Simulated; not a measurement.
# C (Fd-3m, 2 atoms in the cell): from the cell to its phonons

Wanted: phonon frequencies of C (Fd-3m, 2 atoms in the cell) and what follows from them.

Program: an electronic-structure code. Level of theory: DFT PBE, scalar-relativistic, plane waves, PAW. Results are calculated unless marked as measured.

The experiments to compare with:

“Superconductivity in diamond” (2004, arxiv:cond-mat/0404156) quotes from earlier work for C, cubic diamond (undoped diamond, literature reference value): lattice constant a (cubic lattice parameter, undoped diamond) 3.5664 Å [Literature comparison value quoted in a figure caption; measurement temperature and …].

For C, diamond cubic (homoepitaxial MPCVD diamond grown without added nitrogen gas, 300 K), “A Diamond Temperature Sensor Based on the Energy Level Shift of Nitrogen-Vacancy Color Centers” (2019, pmc:6915693) gives, by confocal micro-Raman, 532 nm: Raman mode (first-order Raman line of diamond (zone-centre optical phonon)) 1332.6 cm⁻¹ [epitaxial CVD layer on HPHT type Ib diamond substrate; measurement temperature not stated …].

This is a report of a sequence of runs, with most program output left out.

## (1) The structure

Symmetry: Fd-3m, No. 227, cubic system. Conventional cell: a = 3.567 Å, b = 3.567 Å, c = 3.567 Å, α = 90.00°, β = 90.00°, γ = 90.00°. C has 4 C at 1.54 Å nearest.

## (2) Bringing the structure to rest

The cell and atoms are relaxed, since residual forces and stress would shift the frequencies.

input.yaml reads:

```yaml
crystal:
  lattice:
    - [0.0, 1.78337, 1.78337]
    - [1.78337, 0.0, 1.78337]
    - [1.78337, 1.78337, 0.0]
  atoms:
    - { symbol: C, position: [0.0, 0.0, 0.0] }
    - { symbol: C, position: [0.25, 0.25, 0.25] }
kpoints:
  mp_grid: { grid: [10, 10, 10] }
hamiltonian:
  xc: pbe
scf:
  occupations: { method: gaussian, width: 0.02 }
output:
  forces: true
  stress: true
  eigenvalues: true
relax:
  adjacent_minimum: "off"
  f_tol: 0.005
  max_steps: 80
  cell: { stress_tol: 0.05 }
```

On the command line:

```bash
> dft run input.yaml --threads 4 --pin off --max-ram 7168MiB --backend cpu --events-out ev --progress --plain --runs-dir out
```

It took 0.43 s on 4 threads of AMD EPYC 9R45, shared host; peak memory 0.33 GiB; 1.1 s of CPU time.

The steps of the relaxation:

```csv
step,energy less that of the first step (eV),largest force component (eV/Å),pressure (GPa),volume (Å³)
1,0.0000,0.0000,1.76,11.34
2,0.0000,0.0000,0.68,11.37
3,0.0000,0.0000,0.00,11.39
4*,-0.0003,0.0000,0.04,11.39
```

Relaxation steps marked * repeat the geometry before them on a plane-wave basis chosen anew for their cell, so energy and pressure can jump there.

Forces are held to the 48 operations that the run works with; a distortion that breaks them can't arise in this run.

```csv
"conventional cell, symmetrised",before,after,change
a (Å),3.567,3.571,+0.1 %
b (Å),3.567,3.571,+0.1 %
c (Å),3.567,3.571,+0.1 %
volume (Å³/atom),5.67,5.69,+0.4 %
```

Final coordinates:

```xyz
2
Lattice="0.0000 1.7857 1.7857 1.7857 0.0000 1.7857 1.7857 1.7857 0.0000" Properties=species:S:1:pos:R:3 pbc="T T T"
C     0.0000    0.0000    0.0000
C     0.8929    0.8929    0.8929
```

Numbers from this step:

* pressure: 0.04397 GPa
* gap on the k-mesh: 4.169 eV
* volume per atom: 5.694 Å³
* direct gap on mesh: 5.583 eV

In this step the volume went from 5.67 to 5.69 Å³/atom.

## (3) Relaxing to small forces for the phonons

Phonons need a cell at rest on their own settings, so the relaxation is repeated with tight tolerances on forces and stress on the k mesh and occupations of the first response run.

input.yaml, the sections that differ from step 2:

```yaml
crystal:
  lattice:
    - [0.0, 1.785713277, 1.785713277]
    - [1.785713277, 0.0, 1.785713277]
    - [1.785713277, 1.785713277, 0.0]
  atoms:
    - { symbol: C, position: [0.0, 0.0, 0.0] }
    - { symbol: C, position: [0.25, 0.25, 0.25] }
scf:
  occupations: { method: fixed }
relax:
  adjacent_minimum: "off"
  f_tol: 0.001
  max_steps: 60
  cell: { stress_tol: 0.01 }
# kpoints, hamiltonian, output: as in step 2
```

Elapsed: 0.36 s, on 4 threads; peak memory 0.3 GiB; 0.92 s of CPU time.

Little changed from the start: no atom moved by 0.005 Å and no cell edge by 0.1 %.

This step gave:

```yaml
pressure: 9.40e-6 GPa
volume_per_atom: 5.695 Å³
```

The forces vanish by symmetry and the pressure is 0.000 GPa, within the tolerances set. The cell now holds 5.69 Å³/atom.

## (4) Modes at Γ

The zone centre is the only wavevector solved here; it holds the modes that light can see, as far as symmetry allows. No field response is asked.

input.yaml, the sections that differ from step 3:

```yaml
crystal:
  lattice:
    - [0.0, 1.7857733055, 1.7857733055]
    - [1.7857733055, 0.0, 1.7857733055]
    - [1.7857733055, 1.7857733055, 0.0]
  atoms:
    - { symbol: C, position: [0.0, 0.0, 0.0] }
    - { symbol: C, position: [0.25, 0.25, 0.25] }
output:
  eigenvalues: true
phonons:
  method: dfpt
# kpoints, hamiltonian, scf: as in step 3
# relax: removed
```

Elapsed: 0.42 s, on 4 threads; peak memory 0.34 GiB.

This step gave:

```
sum-rule residual before enforcement                    : 2.60e-4 eV/Å²
point group                                             : m-3m
highest optical mode at the zone centre (no LO-TO term) : 1290 cm⁻¹
lowest optical zone-centre mode                         : 1290 cm⁻¹
```

Patterns of degenerate modes are one choice out of their space. Modes at Γ:

```csv
mode,frequency (cm⁻¹),symmetry
1,0.0,acoustic
2,0.0,acoustic
3,0.0,acoustic
4,1290.0,T2g
5,1290.0,T2g
6,1290.0,T2g
```

Displacements in mode 4 (1290.0 cm⁻¹), the largest set to 1:
```
C1   0.00 -1.00  0.00
C2   0.00  1.00  0.00
```

Before it was imposed, the acoustic sum rule was missed by 2.6e-4 eV/Å². Small misses are needed for a sound result but don't prove that mesh and cutoff are converged. The lowest optical mode is real, 1290 cm⁻¹.

## (5) What came out

- space group after relaxation (within 0.01 Å): Fd-3m
- volume per atom: 5.69 Å³
- gap on the k-mesh: 4.17 eV
- highest optical mode at the zone centre (no LO-TO term): 1290 cm⁻¹
- lowest optical zone-centre mode: 1290 cm⁻¹
- imaginary modes at Γ (the only wavevector solved): none

In words: The structure is stable against zone-centre distortions, since no mode there is imaginary; other wavevectors were not solved, so zone-boundary instabilities are untested. The optical modes at Γ form one degenerate level at 1290 cm⁻¹. No dispersion was computed. These are harmonic frequencies at zero temperature: anharmonic shifts, linewidths and thermal expansion are left out.

Computed beside measured:

```
                                      quantity  measured        PBE, PAW
                        lattice constant a (Å)    3.5664  3.572 (+0.1 %)
Raman mode, first-order Raman line of … (cm⁻¹)    1332.6   1290 (-3.2 %)
```

Measured values from arxiv:cond-mat/0404156 (2004) and pmc:6915693 (2019).

Verdict: The lattice constant a is off by +0.1 %: good agreement. The Raman mode is off by -3.2 %: fair agreement. The grades are ours: good and fair within 0.7 and 1.5 % for the lattice constant a and 3 and 7 % for the Raman mode. 1 further measured lines are left out: they lack a usable label, or no computed mode of their label or degeneracy could be paired (by label, or within 15 % without labels). Zero-point motion and thermal expansion (measured at up to 300 K) are not in the computed lattice constants and Raman mode.

[Logs are printed without paths, hosts, clocks, repeated set-up lines and the standing remarks that a program may print on its own settings, such as how far it seeks lower states.]

[Hosts, paths, dates, database ids (printed as entryN), source tags and the programs' standing remarks are cut or masked in the printed files.]
